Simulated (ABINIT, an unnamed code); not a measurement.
# A GW chain in ABINIT: SrCd2P2 (P-3m1), part 3 of 3

Wanted: ground state, empty states, screening and self-energy for SrCd2P2 (P-3m1).

ABINIT 10.8.3; LDA and many-body steps on it, plane waves. Known limits of the many-body steps: not at the basis limit; screening runs away on this mesh; no spin-orbit coupling; coarse k mesh.

So far. Step 3 (Bands along the symmetry lines): The gap is 0.509 eV, as in the run before at this level. Step 4 (Empty states on the mesh, 3×3×2 mesh, 333 bands): On this mesh the gap is 0.509 eV.

## 5. Screening, 3×3×2 mesh, 303 bands, screening to 217.7 eV

The RPA dielectric matrix is built and inverted for each q.

This step: RPA screening on LDA, plane waves, norm-conserving pseudopotentials.

The input, run.abi:

```
acell 3*1.0 Angstrom
rprim 
  4.359522220972 0.000000000007 0.000000000000
  -2.179761110492 3.775456991721 0.000000000000
  0.000000000000 0.000000000000 7.311534070000
ntypat 3
znucl 38 48 15
natom 5
typat 1 2 2 3 3
xred 
  0.000000000000 0.000000000000 0.000000000000
  0.333333333333 0.666666666667 0.634871280000
  0.666666666667 0.333333333333 0.365128720000
  0.666666666667 0.333333333333 0.745674790000
  0.333333333333 0.666666666667 0.254325210000
pp_dirpath "pseudos"
pseudos "Sr.upf, Cd.upf, P.upf"
ecut 47
ngkpt 3 3 2
nshiftk 1
shiftk 0 0 0
kptopt 1
chksymbreak 0
istwfk *1
occopt 1
irdwfk 1
optdriver 3
nband 303
ecuteps 8
inclvkb 2
awtr 1
symchi 1
indata_prefix "in"
outdata_prefix "out"
tmpdata_prefix "tmp"
```

Started as:

```console
$ OMP_NUM_THREADS=1 mpirun -n 8 abinit run.abi > log
```

Numbers of over 12 decimals in the logs are rounded to 6 here.

What it wrote:

```text
.Version 10.8.3 of ABINIT. v10.8.2 released Aug 2026.

 Symmetries : space group P-3 m 1 (#164); Bravais hP (primitive hexag.)
[... echo of the input left out ...]
== DATASET  1 ==================================================================
-   mpi_nproc: 8, omp_nthreads: 1 (-1 if OMP is not activated)

--- !DatasetInfo
iteration_state: {dtset: 1, }
dimensions: {natom: 5, nkpt: 6, mband: 303, nsppol: 1, nspinor: 1, nspden: 1, mpw: 12546, }
cutoff_energies: {ecut:  47.0, pawecutdg:  -1.0, }
electrons: {nelect:   6.00000000E+01, charge:   0.00000000E+00, occopt:   1.00000000E+00, tsmear:   1.00000000E-02, }

 SCREENING: Calculation of the susceptibility and dielectric matrices

 Based on a program developped by R.W. Godby, V. Olevano, G. Onida, and L. Reining.
 Incorporated in ABINIT by V. Olevano, G.-M. Rignanese, and M. Torrent.
.Using double precision arithmetic ; gwpc =  8

[... cell and pseudopotentials left out ...]
--------------------------------------------------------------------------------

 ==== K-mesh for the wavefunctions ====
 Number of points in the irreducible wedge :     6
[... list of points left out ...]
 Together with 12 symmetry operations and time-reversal symmetry
 yields    18 points in the full Brillouin Zone.

 ==== Q-mesh for the screening function ====
 Number of points in the irreducible wedge :     6
[... list of points left out ...]
 Together with 12 symmetry operations and time-reversal symmetry
 yields    18 points in the full Brillouin Zone.

 setmesh: FFT mesh size selected  =    32x   32x   64
          total number of points  =        65536

 vcoul_init : cutoff-mode = AUXILIARY_FUNCTION
 q-points for optical limit:   1
     1)      0.000010    0.000020    0.000030

- screening: taking advantage of time-reversal symmetry
- Maximum band index for partially occupied states nbvw = 30
- Remaining bands to be divided among processors   nbcw = 273
- Number of bands treated by each node ~34

 Number of electrons calculated from density =   60.0000; Expected =   60.0000
 average of density, n =  0.073882
 r_s =    1.4784
 omega_plasma =   26.2195 [eV]

 calculating chi0 at frequencies [eV] :
  1    0.000000E+00    0.000000E+00
  2    0.000000E+00    2.621950E+01

--------------------------------------------------------------------------------
  q-point number  1        q = ( 0.000000, 0.000000, 0.000000) [r.l.u.]
--------------------------------------------------------------------------------
[... chi0 elements left out ...]
 For q-point:  0.000010 0.000020 0.000030
  dielectric constant =  96.4041
  dielectric constant without local fields = 104.1596

  Average fulfillment of the sum rule on Im[epsilon] for q-point    1 :     75.30  [%]
[... wings left out ...]
  q-point number  2        q = ( 0.333333, 0.000000, 0.000000) [r.l.u.]
--------------------------------------------------------------------------------
[... chi0 elements left out ...]
  Average fulfillment of the sum rule on Im[epsilon] for q-point    2 :     78.39  [%]

 [... 4 further q-points ...]
```

Numbers from this step:

```
ε∞ with local fields, on this mesh, along the program's q direction : 96.40
the same without local fields                                       : 104.2
plasma frequency                                                    : 26.22 eV
plane waves in the screening matrix                                 : 881
```

Local fields lower ε∞ by 7 %. The value itself is an artefact of the mesh, where one narrow direct gap carries too much weight.

## 6. Self-energy, 3×3×2 mesh, 303 bands, screening to 217.7 eV

The self-energy is evaluated for the states that the input lists, and the levels follow from it, in one-shot runs by the linearised quasiparticle equation.

This step: G0W0 on LDA, plane waves, norm-conserving pseudopotentials.

Changes to run.abi since step 5:

```diff
@@ -26,8 +26,15 @@
 irdwfk 1
-optdriver 3
+optdriver 4
 nband 303
+gwcalctyp 0
+ecutsigx 47
+symsigma 1
+nkptgw 1
+kptgw 
+  0.0000000000 0.0000000000 0.0000000000
+bdgw 
+  29 32
 ecuteps 8
-inclvkb 2
-awtr 1
-symchi 1
+irdscr 1
+ppmodel 1
 indata_prefix "in"
```

What it wrote:

```text
.Version 10.8.3 of ABINIT. v10.8.2 released Aug 2026.

 Symmetries : space group P-3 m 1 (#164); Bravais hP (primitive hexag.)
[... echo of the input left out ...]
== DATASET  1 ==================================================================
-   mpi_nproc: 8, omp_nthreads: 1 (-1 if OMP is not activated)

--- !DatasetInfo
iteration_state: {dtset: 1, }
dimensions: {natom: 5, nkpt: 6, mband: 303, nsppol: 1, nspinor: 1, nspden: 1, mpw: 12546, }
cutoff_energies: {ecut:  47.0, pawecutdg:  -1.0, }
electrons: {nelect:   6.00000000E+01, charge:   0.00000000E+00, occopt:   1.00000000E+00, tsmear:   1.00000000E-02, }

 SIGMA: Calculation of the GW corrections

 Based on a program developped by R.W. Godby, V. Olevano, G. Onida, and L. Reining.
 Incorporated in ABINIT by V. Olevano, G.-M. Rignanese, and M. Torrent.
.Using double precision arithmetic ; gwpc =  8

[... cell and pseudopotentials left out ...]
--------------------------------------------------------------------------------

 ==== K-mesh for the wavefunctions ====
 Number of points in the irreducible wedge :     6
[... list of points left out ...]
 Together with 12 symmetry operations and time-reversal symmetry
 yields    18 points in the full Brillouin Zone.

 ==== Q-mesh for screening function ====
 Number of points in the irreducible wedge :     6
[... list of points left out ...]
 Together with 12 symmetry operations and time-reversal symmetry
 yields    18 points in the full Brillouin Zone.

 vcoul_init : cutoff-mode = AUXILIARY_FUNCTION
 q-points for optical limit:   1
     1)      0.000010    0.000020    0.000030
 setmesh: FFT mesh size selected  =    45x   45x   90
          total number of points  =       182250

 Number of electrons calculated from density =   60.0000; Expected =   60.0000
 average of density, n =  0.073882
 r_s =    1.4784
 omega_plasma =   26.2195 [eV]

 === KS Band Gaps ===
  >>>> For spin  1
   Minimum direct gap =   0.5089 [eV], located at k-point      :   0.0000  0.0000  0.0000
   Fundamental gap    =   0.5089 [eV], Top of valence bands at :   0.0000  0.0000  0.0000
                                       Bottom of conduction at :   0.0000  0.0000  0.0000
 SIGMA fundamental parameters:
 PLASMON POLE MODEL  1
 number of plane-waves for SigmaX                12505
 number of plane-waves for SigmaC and W            881
 number of plane-waves for wavefunctions         12505
 number of bands                                   303
 number of independent spin polarizations            1
 number of spinorial components                      1
 number of k-points in IBZ                           6
 number of q-points in IBZ                           6
 number of symmetry operations                      12
 number of k-points in BZ                           18
 number of q-points in BZ                           18
 number of frequencies for dSigma/dE                 9
 frequency step for dSigma/dE [eV]                0.25
 number of omega for Sigma on real axis              0
 max omega for Sigma on real axis  [eV]           0.00
 zcut for avoiding poles [eV]                     0.10

 EPSILON^-1 parameters (SCR file):
 dimension of the eps^-1 matrix on file            881
 dimension of the eps^-1 matrix used               881
 number of plane-waves for wavefunctions         12505
 number of bands                                   303
 number of q-points in IBZ                           6
 number of frequencies                               2
 number of real frequencies                          1
 number of imag frequencies                          1

 matrix elements of self-energy operator (all in [eV])

 Perturbative Calculation

--- !SelfEnergy_ee
iteration_state: {dtset: 1, }
kpoint     : [   0.000,    0.000,    0.000, ]
spin       : 1
KS_gap     :    0.509
QP_gap     :    1.218
Delta_QP_KS:    0.709
data: !SigmaeeData |
     Band     E0 <VxcDFT>   SigX SigC(E0)      Z dSigC/dE  Sig(E)    E-E0       E
       29   6.796 -13.067 -14.871   1.187   0.777  -0.287 -13.546  -0.479   6.317
       30   6.796 -13.067 -14.871   1.187   0.777  -0.287 -13.546  -0.479   6.317
       31   7.305 -10.816  -6.518  -4.009   0.793  -0.260 -10.586   0.229   7.534
       32   7.520 -12.469  -8.044  -3.835   0.793  -0.262 -12.001   0.468   7.988

== END DATASET(S) ==============================================================
================================================================================

 -outvars: echo values of variables after computation  --------
           etotal      0.0000000000E+00
            nband         303
             nkpt           6
          spgroup         164
 [... the other variables as echoed above ...]

 Calculation completed.
```

This step gave:

- G0W0 gap on the points computed: 1.217 eV
- starting gap on the mesh: 0.5089 eV
- k of the valence top: 0, 0, 0
- k of the conduction bottom: 0, 0, 0
- Z at the valence top: 0.777
- Z at the conduction bottom: 0.793
- least direct G0W0 gap on the computed points: 1.217 eV

The gap on the mesh goes from 0.51 eV to 1.22 eV, a correction of +0.71 eV.

Limits: finite bands, cutoff and mesh; no spin-orbit coupling; coarse k mesh. v1 is the top filled band, c1 the lowest empty one. The levels before and after the correction (eV, zero at the valence-band top of each column):

```
           conduction bottom  valence top
Kohn-Sham               0.51         0.00
     G0W0               1.22         0.00
```

```
             level  energy (eV)
Kohn-Sham  Γ v2-v1        0.000
Kohn-Sham     Γ c1        0.509
Kohn-Sham     Γ c2        0.724
     G0W0  Γ v2-v1        0.000
     G0W0     Γ c1        1.217
     G0W0     Γ c2        1.671
```

## 8. Summary of results

```json
{
  "LDA gap": "0.51 eV, direct",
  "G0W0 gap on the mesh": "1.22 eV",
  "GW settings": "3×3×2 mesh, 303 bands, screening to 217.7 eV, Godby-Needs plasmon pole",
  "known limits": "not at the basis limit; screening runs away on this mesh; no spin-orbit coupling; coarse k mesh"
}
```

What this shows: G0W0 moves the gap on the mesh from 0.51 eV to 1.22 eV (+0.71 eV), with Z of 0.78 and 0.79 at the edges. Local fields lower the RPA ε∞ on this mesh from 104.16 to 96.40; a Γ-centred mesh this coarse tends to raise both, most where the direct gap is narrow, while a short band sum lowers them. Only 1 of the mesh's irreducible points was corrected, so a valley elsewhere could overtake. The dearest step here is «empty states on the mesh». Bands and cutoff are finite, so the gap is not at the basis limit. The miss can reach some tenths of an eV and take either sign; the mesh is an error of its own. In the G0W0 run levels were corrected at 1 k point alone, so a gap called «on the mesh» is the least over those, and an edge elsewhere would be missed. The 3×3×2 mesh is coarse for this cell, which bears on the long-range parts of exchange and screening. On this mesh the RPA ε∞ passes 90, more than nearly any semiconductor shows; a coarse mesh does this where one point with a narrow direct gap carries much weight. The screening is then too strong, and the G0W0 gap should not be taken as the material's. The many-body steps are scalar-relativistic: spin-orbit coupling is not in them.

[Paths, hosts, dates, memory and timing lines, banners, echoed tables and standing remarks are left out of the program output.]

[Logs are printed without paths, hosts, clocks, repeated set-up lines and the standing remarks that a program may print on its own settings, such as how far it seeks lower states.]

[Runs of the session that timed out or met a known fault of the program may be left out.]

[Hosts, paths, dates, database ids (printed as entryN), source tags and the programs' standing remarks are cut or masked in the printed files.]

[G0W0 gaps are taken among the corrected bands and points alone; a level outside them can change the order at an edge.]

[Where the unnamed code stands beside ABINIT at settings called matched, ABINIT's density can come from a denser mesh and the files from another edition; pairs whose starting gaps differed by over 0.03 eV were left out, so agreement reads better than it is.]
